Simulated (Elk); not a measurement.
## Optical spectrum of La2O3, level by level

Settings are changed, step by step, from a base run on La2O3.

Program: Elk 11.2.3 (patched build). Level of theory: DFT, LDA, all-electron APW+lo, Dirac cores, scalar-relativistic bands, independent-particle optical response without local fields. Results are calculated unless marked as measured.

**1. The starting structure**

Symmetry: P-3m1, No. 164, trigonal system. Conventional cell: a = 3.931 Å, b = 3.931 Å, c = 6.112 Å, α = 90.00°, β = 90.00°, γ = 120.00°. La has 7 O at 2.36 to 2.72 Å nearest. Nearest to O lie 6 La at 2.72 Å. O has 4 La at 2.36 to 2.44 Å nearest. Farther neighbours and most contacts between anions are not listed.

Coordinates:

```cif
data_structure
_symmetry_space_group_name_H-M 'P 1'
_symmetry_Int_Tables_number 1
_cell_length_a 3.9308
_cell_length_b 3.9308
_cell_length_c 6.1120
_cell_angle_alpha 90.000
_cell_angle_beta 90.000
_cell_angle_gamma 120.000
_cell_volume 81.78
loop_
_atom_site_label
_atom_site_type_symbol
_atom_site_fract_x
_atom_site_fract_y
_atom_site_fract_z
_atom_site_occupancy
La1 La 0.33333 0.66667 0.24624 1
La2 La 0.66667 0.33333 0.75376 1
O3 O 0.00000 0.00000 0.00000 1
O4 O 0.33333 0.66667 0.64589 1
O5 O 0.66667 0.33333 0.35411 1
```

**2. Ground state**

First the ground state: is it a metal or has it a gap?

This step: DFT, LDA, all-electron APW+lo, Dirac cores, scalar-relativistic bands, ground state (Elk 11.2.3 (patched build)).

elk.in reads:

```
tasks
  0
  120

xctype
  3

nempty
  8

lorbcnd
  .true.

rgkmax
  7.0

swidth
  0.0018375

maxscl
  100

epsengy
  1e-05

sppath
  './'

avec
  7.428093646177 0.000000000000 0.000000000000
  -3.714046823089 6.432917799279 0.000000000000
  0.000000000000 0.000000000000 11.549918239242

atoms
  2
  'La.in'
  2
  0.333333333333 0.666666666667 0.246235680000   0.000 0.000 0.000
  0.666666666667 0.333333333333 0.753764320000   0.000 0.000 0.000
  'O.in'
  3
  0.000000000000 0.000000000000 0.000000000000   0.000 0.000 0.000
  0.333333333333 0.666666666667 0.645890650000   0.000 0.000 0.000
  0.666666666667 0.333333333333 0.354109350000   0.000 0.000 0.000

ngridk
  9 9 4
```

Launch:

```console
$ OMP_NUM_THREADS=4 elk
```

Numbers of over 12 decimals in the logs are rounded to 6 here.

Output:

```text
┌─────────────────────────┐
│ Elk code version 11.2.3 │
└─────────────────────────┘

All units are atomic (Hartree, Bohr, etc.)

┌─────────────────────────────────────────────────┐
│ Ground-state run starting from atomic densities │
└─────────────────────────────────────────────────┘

Lattice vectors :
   7.428093646       0.000000000       0.000000000
  -3.714046823       6.432917799       0.000000000
   0.000000000       0.000000000       11.54991824

Reciprocal lattice vectors :
  0.8458678103      0.4883620080      -0.000000000
[...]
muffin-tins (core leakage)
  species : 1 (La)
[...]
species : 2 (O)
[...]
atom 2                    :    7.506932508     ( -0.4448976902E-05)
   atom 3                    :    7.506932508     ( -0.4448976902E-05)
 total in muffin-tins        :    131.2472194
 total calculated charge     :    137.9967347
 total charge                :    138.0000000
 error                       :   0.3265296098E-02

┌──────────────────────────────┐
│ Self-consistent loop stopped │
└──────────────────────────────┘

Warning : core states of species 1 leak from the muffin-tin :   0.4153974938E-03

Wrote STATE.OUT
[key lines of the parts left out:]
total energy                :     -17207.365943187
```

Elapsed: 28 s, on 4 threads of Arm Neoverse V2, shared host; peak memory 0.2 GiB; 1.7 min of CPU time.

Numbers from this step:

* total energy: -17207 Ha
* Fermi energy: 7.670 eV
* DOS at the Fermi level: 2.00e-9 states/eV/cell
* gap on the k-mesh: 3.793 eV
* direct gap on the mesh: 3.877 eV

There is a gap, 3.79 eV on this mesh (points off the mesh can give less), so no carriers' term is needed.

**3. Independent particles**

The spectrum is a sum over vertical transitions between filled and empty bands at the fixed density, so many empty bands are needed.

This step: DFT, LDA, all-electron APW+lo, Dirac cores, scalar-relativistic bands, independent-particle optical response without local fields (Elk 11.2.3 (patched build)).

Edit elk.in of step 2 so:

```diff
@@ -1,4 +1,7 @@
 tasks
-  0
-  120
+  121
+
+optcomp
+  1 1
+  3 3
 
@@ -17,9 +20,7 @@
 swidth
-  0.0018375
+  0.0055124
 
-maxscl
-  100
-
-epsengy
-  1e-05
+wplot
+  400 100 0
+  0.0 0.58799
```

Launch:

```console
$ OMP_NUM_THREADS=4 elk
```

Output:

```text
┌─────────────────────────────────┐
│ Elk code version 11.2.3 started │
└─────────────────────────────────┘

┌────────────────────┐
│ Current task : 121 │
└────────────────────┘
Info(checkmt): changed muffin-tin radius of species 1 (La) from   2.8000 to   2.6880
Info(checkmt): changed muffin-tin radius of species 2 (O) from   1.8000 to   1.7280

Info(findsymcrys): atomic basis shift (lattice) :
   0.000000000      0.5000000000       0.000000000
See GEOMETRY.OUT for new atomic positions

Info(dielectric):
 dielectric tensor written to EPSILON_ij.OUT
 optical conductivity written to SIGMA_ij.OUT
 for components
  i = 1, j = 1
  i = 3, j = 3

┌──────────────────┐
│ Elk code stopped │
└──────────────────┘
```

Wall time 1.9 s (4 threads); peak memory 0.04 GiB.

Read-outs, printed or worked out from the files:

```
electronic dielectric constant ε∞, mean over x, y and z (by symmetry where fewer were run) : 4.833
centre of weight of the strongest loss peak in the window                                  : 13.07 eV
```

Sum at mesh points, not converged in k; values under the direct gap are tails of Lorentzian lines. Table of Im ε by photon energy; read off at these points:

```
photon energy (eV)   E ∥ x   E ∥ z
              0.00       0       0
              0.50  0.0103  0.0103
              1.00  0.0215  0.0215
              1.50  0.0347  0.0347
              2.00  0.0514  0.0515
              2.50  0.0749  0.0752
              3.00   0.113   0.113
              3.50   0.188   0.191
              4.00   0.469   0.502
              4.50    1.90    1.88
              5.00    3.37    2.66
              5.50    3.84    4.34
              6.00    4.70    5.74
              6.50    6.70    7.45
              6.72    7.40    7.39
              7.00    6.88    6.13
              7.50    6.16    5.94
              8.00    4.90    4.48
              8.50    4.55    3.98
              9.00    5.28    5.13
              9.36    5.94    6.26
              9.50    6.57    5.75
              9.92    7.24    5.71
             10.00    7.02    5.59
             10.50    4.00    2.72
             11.00    2.60    1.56
             11.50    1.99    1.21
             12.00    1.45   0.812
             12.50    1.04   0.710
             13.00   0.694   0.492
             13.50   0.703   0.512
             14.00   0.883   0.645
             14.50   0.922   0.947
             15.00   0.959   0.919
             15.50    1.26    1.40
```

**4. RPA with local fields**

The induced potential is part of this response.

This step: DFT, LDA, all-electron APW+lo, Dirac cores, scalar-relativistic bands, RPA, optical limit (Elk 11.2.3 (patched build)).

Edit elk.in of step 3 so:

```diff
@@ -1,3 +1,9 @@
 tasks
-  121
+  320
+
+fxctype
+  1
+
+gmaxrf
+  1.9
```

Launch:

```console
$ OMP_NUM_THREADS=4 elk
```

Output:

```text
┌─────────────────────────────────┐
│ Elk code version 11.2.3 started │
└─────────────────────────────────┘

┌────────────────────┐
│ Current task : 320 │
└────────────────────┘
Info(checkmt): changed muffin-tin radius of species 1 (La) from   2.8000 to   2.6880
Info(checkmt): changed muffin-tin radius of species 2 (O) from   1.8000 to   1.7280

Info(findsymcrys): atomic basis shift (lattice) :
   0.000000000      0.5000000000       0.000000000
See GEOMETRY.OUT for new atomic positions

Info(tddftlr):
 Dielectric tensor written to EPSILON_TDDFT_ij.OUT
 Inverse written to EPSINV_TDDFT_ij.OUT
 Macroscopic part written to EPSM_TDDFT_ij.OUT
 for components
  i = 1, j = 1
  i = 3, j = 3

 Faraday angle parameters Δδ and Δβ written to FARADAY.OUT
 MOKE Kerr angle written to KERR_TDDFT.OUT
 Magnetic linear dichroism (MLD) spectrum written to MLD.OUT

 Note that the q-vector is zero and therefore the head of the
 tensor is a 3 × 3 matrix and the wings are 3 × ngrf matrices

┌──────────────────┐
│ Elk code stopped │
└──────────────────┘
```

Wall time 3.9 min (4 threads); peak memory 0.14 GiB; 14 min of CPU time.

Read-outs, printed or worked out from the files:

* electronic dielectric constant ε∞, mean over x, y and z (by symmetry where fewer were run): 4.564

The runs together, line E ∥ x. Table of Im ε, E ∥ x by photon energy; read off at these points:

```
photon energy (eV)  base run  RPA with local fields
              0.00         0                      -
              0.50    0.0103                0.00956
              1.00    0.0215                 0.0199
              1.50    0.0347                 0.0320
              2.00    0.0514                 0.0473
              2.50    0.0749                 0.0686
              3.00     0.113                  0.102
              3.50     0.188                  0.169
              4.00     0.469                  0.409
              4.50      1.90                   1.64
              5.00      3.37                   2.88
              5.50      3.84                   3.50
              6.00      4.70                   4.26
              6.50      6.70                   6.20
              6.72      7.40                   7.05
              6.76      7.37                   7.06
              7.00      6.88                   6.74
              7.50      6.16                   6.20
              8.00      4.90                   5.04
              8.50      4.55                   4.67
              9.00      5.28                   5.13
              9.50      6.57                   6.27
              9.92      7.24                   7.12
             10.00      7.02                   7.01
             10.50      4.00                   4.06
             11.00      2.60                   2.66
             11.50      1.99                   1.90
             12.00      1.45                   1.43
             12.50      1.04                   1.04
             13.00     0.694                  0.701
             13.50     0.703                  0.692
             14.00     0.883                  0.866
             14.50     0.922                  0.913
             15.00     0.959                  0.878
             15.50      1.26                  0.909
```

ε∞ goes from 4.83 to 4.56, at 8.9 times the base run's time with the bands' step included (this step alone took 3.9 min, against 1.9 s).

**5. Ground state with PBE**

The potential changes, so the ground state is converged anew from the last density.

This step: DFT, PBE, all-electron APW+lo, Dirac cores, scalar-relativistic bands, ground state (Elk 11.2.3 (patched build)).

Edit elk.in of step 4 so:

```diff
@@ -1,16 +1,7 @@
 tasks
-  320
-
-fxctype
   1
-
-gmaxrf
-  1.9
-
-optcomp
-  1 1
-  3 3
+  120
 
 xctype
-  3
+  20
 
@@ -26,7 +17,9 @@
 swidth
-  0.0055124
+  0.0018375
 
-wplot
-  400 100 0
-  0.0 0.58799
+maxscl
+  100
+
+epsengy
+  1e-05
```

Launch:

```console
$ OMP_NUM_THREADS=4 elk
```

Output:

```text
       :    98.00000000
 valence                     :    40.00000000
 interstitial                :    6.751065503
 muffin-tins (core leakage)
  species : 1 (La)
   atom 1                    :    54.42310423     (  0.4198715319E-03)
   atom 2                    :    54.42310423     (  0.4198715319E-03)
  species : 2 (O)
   atom 1                    :    7.387329898     ( -0.2534061978E-06)
[...]
total in muffin-tins        :    131.2489345
 total calculated charge     :    137.9967120
[...]
muffin-tins (core leakage)
  species : 1 (La)
[...]
species : 2 (O)
[...]
atom 2                    :    7.539057401     ( -0.2551437732E-06)
   atom 3                    :    7.539057401     ( -0.2551437732E-06)
 total in muffin-tins        :    131.3432078
 total calculated charge     :    137.9966589
 total charge                :    138.0000000
 error                       :   0.3341144534E-02

┌──────────────────────────────┐
│ Self-consistent loop stopped │
└──────────────────────────────┘

Warning : core states of species 1 leak from the muffin-tin :   0.4126006314E-03

Wrote STATE.OUT
[key lines of the parts left out:]
total energy                :     -17221.482180229
```

Elapsed: 33 s, on 4 threads; peak memory 0.2 GiB.

Numbers from this step:

| Item | Value |
| --- | --- |
| total energy | -17221 Ha |
| Fermi energy | 8.034 eV |
| gap on the k-mesh | 3.946 eV |
| direct gap on the mesh | 4.053 eV |

With PBE the gap on the mesh is 3.95 eV, against 3.79 eV in the first ground state.

**6. Functional PBE**

Another local or semilocal functional on the same cell shows how much of the result is the choice of functional.

This step: DFT, PBE, all-electron APW+lo, Dirac cores, scalar-relativistic bands, independent-particle optical response without local fields (Elk 11.2.3 (patched build)).

Edit elk.in of step 5 so:

```diff
@@ -1,4 +1,7 @@
 tasks
-  1
-  120
+  121
+
+optcomp
+  1 1
+  3 3
 
@@ -17,9 +20,7 @@
 swidth
-  0.0018375
+  0.0055124
 
-maxscl
-  100
-
-epsengy
-  1e-05
+wplot
+  400 100 0
+  0.0 0.58799
```

Launch:

```console
$ OMP_NUM_THREADS=4 elk
```

Output:

```text
┌─────────────────────────────────┐
│ Elk code version 11.2.3 started │
└─────────────────────────────────┘

Info(readinput): the functional depends on the density's gradient
 muffin-tin radial points multiplied by    2.00000
 (not where nrmtscf is given)

┌────────────────────┐
│ Current task : 121 │
└────────────────────┘
Info(checkmt): changed muffin-tin radius of species 1 (La) from   2.8000 to   2.6880
Info(checkmt): changed muffin-tin radius of species 2 (O) from   1.8000 to   1.7280

Info(findsymcrys): atomic basis shift (lattice) :
   0.000000000      0.5000000000       0.000000000
See GEOMETRY.OUT for new atomic positions

Info(dielectric):
 dielectric tensor written to EPSILON_ij.OUT
 optical conductivity written to SIGMA_ij.OUT
 for components
  i = 1, j = 1
  i = 3, j = 3

┌──────────────────┐
│ Elk code stopped │
└──────────────────┘
```

Elapsed: 2 s, on 4 threads; peak memory 0.04 GiB; 8 s of CPU time.

This step gave:

```
electronic dielectric constant ε∞, mean over x, y and z (by symmetry where fewer were run) : 4.680
centre of weight of the strongest loss peak in the window                                  : 13.12 eV
```

The runs together, line E ∥ x. Table of Im ε, E ∥ x by photon energy; read off at these points:

```
photon energy (eV)  base run  functional PBE
              0.00         0               0
              0.50    0.0103         0.00944
              1.00    0.0215          0.0196
              1.50    0.0347          0.0314
              2.00    0.0514          0.0462
              2.50    0.0749          0.0665
              3.00     0.113          0.0979
              3.50     0.188           0.156
              4.00     0.469           0.323
              4.50      1.90            1.52
              5.00      3.37            2.55
              5.50      3.84            3.57
              6.00      4.70            4.36
              6.50      6.70            6.07
              6.72      7.40            7.12
              6.80      7.30            7.27
              7.00      6.88            6.97
              7.50      6.16            6.38
              8.00      4.90            4.93
              8.50      4.55            4.69
              9.00      5.28            5.37
              9.50      6.57            6.44
              9.92      7.24            7.28
             10.00      7.02            7.15
             10.50      4.00            3.97
             11.00      2.60            2.60
             11.50      1.99            2.00
             12.00      1.45            1.39
             12.50      1.04           0.983
             13.00     0.694           0.673
             13.50     0.703           0.586
             14.00     0.883           0.732
             14.50     0.922           0.811
             15.00     0.959           0.934
             15.50      1.26            1.06
```

ε∞ goes from 4.83 to 4.68 and the centre of weight of the strongest loss peak stays at 13.1 eV, at about the same cost with the bands' step included (this step alone took 2 s, against 1.9 s).

**7. Ground state with TB-mBJ**

This step: DFT, mBJ, all-electron APW+lo, Dirac cores, scalar-relativistic bands, ground state (Elk 11.2.3 (patched build)).

Edit elk.in of step 6 so:

```diff
@@ -1,10 +1,10 @@
 tasks
-  121
-
-optcomp
-  1 1
-  3 3
+  1
+  120
 
 xctype
-  20
+  100 208 12
+
+metagga
+  .true.
 
@@ -20,7 +20,9 @@
 swidth
-  0.0055124
+  0.0018375
 
-wplot
-  400 100 0
-  0.0 0.58799
+maxscl
+  100
+
+epsengy
+  1e-05
```

Launch:

```console
$ OMP_NUM_THREADS=4 elk
```

Output:

```text
core leakage)
  species : 1 (La)
   atom 1                    :    54.42134039     (  0.4125885471E-03)
   atom 2                    :    54.42134039     (  0.4125885471E-03)
  species : 2 (O)
   atom 1                    :    7.423086072     ( -0.1014362327E-07)
[...]
total in muffin-tins        :    131.3472518
 total calculated charge     :    137.9966530
 total charge                :    138.0000000
 error                       :   0.3346970357E-02

Tran-Blaha '09 constant c :    1.312070715

[...]
species : 1 (La)
[...]
species : 2 (O)
[...]
atom 2                    :    7.686159728     ( -0.1361254354E-07)
   atom 3                    :    7.686159728     ( -0.1361254354E-07)
 total in muffin-tins        :    131.7716105
 total calculated charge     :    137.9961242
 total charge                :    138.0000000
 error                       :   0.3875789571E-02

Tran-Blaha '09 constant c :    1.364724568

┌──────────────────────────────┐
│ Self-consistent loop stopped │
└──────────────────────────────┘

Warning : core states of species 1 leak from the muffin-tin :   0.3818627192E-03

Wrote STATE.OUT
[key lines of the parts left out:]
total energy                :     -16786.593402173
```

Elapsed: 2.3 min, on 4 threads; peak memory 0.41 GiB.

Read-outs, printed or worked out from the files:

```
Fermi energy           : 8.814 eV
gap on the k-mesh      : 4.823 eV
direct gap on the mesh : 5.116 eV
```

With TB-mBJ the gap on the mesh is 4.82 eV, against 3.79 eV in the first ground state.

(Part 1 of 2 ends here.)

[Machine, clock and banner lines and Python warnings are left out of the logs.]

[Logs are printed without paths, hosts, clocks, repeated set-up lines and the standing remarks that a program may print on its own settings, such as how far it seeks lower states.]

[Hosts, paths, dates, database ids (printed as entryN), source tags and the programs' standing remarks are cut or masked in the printed files.]
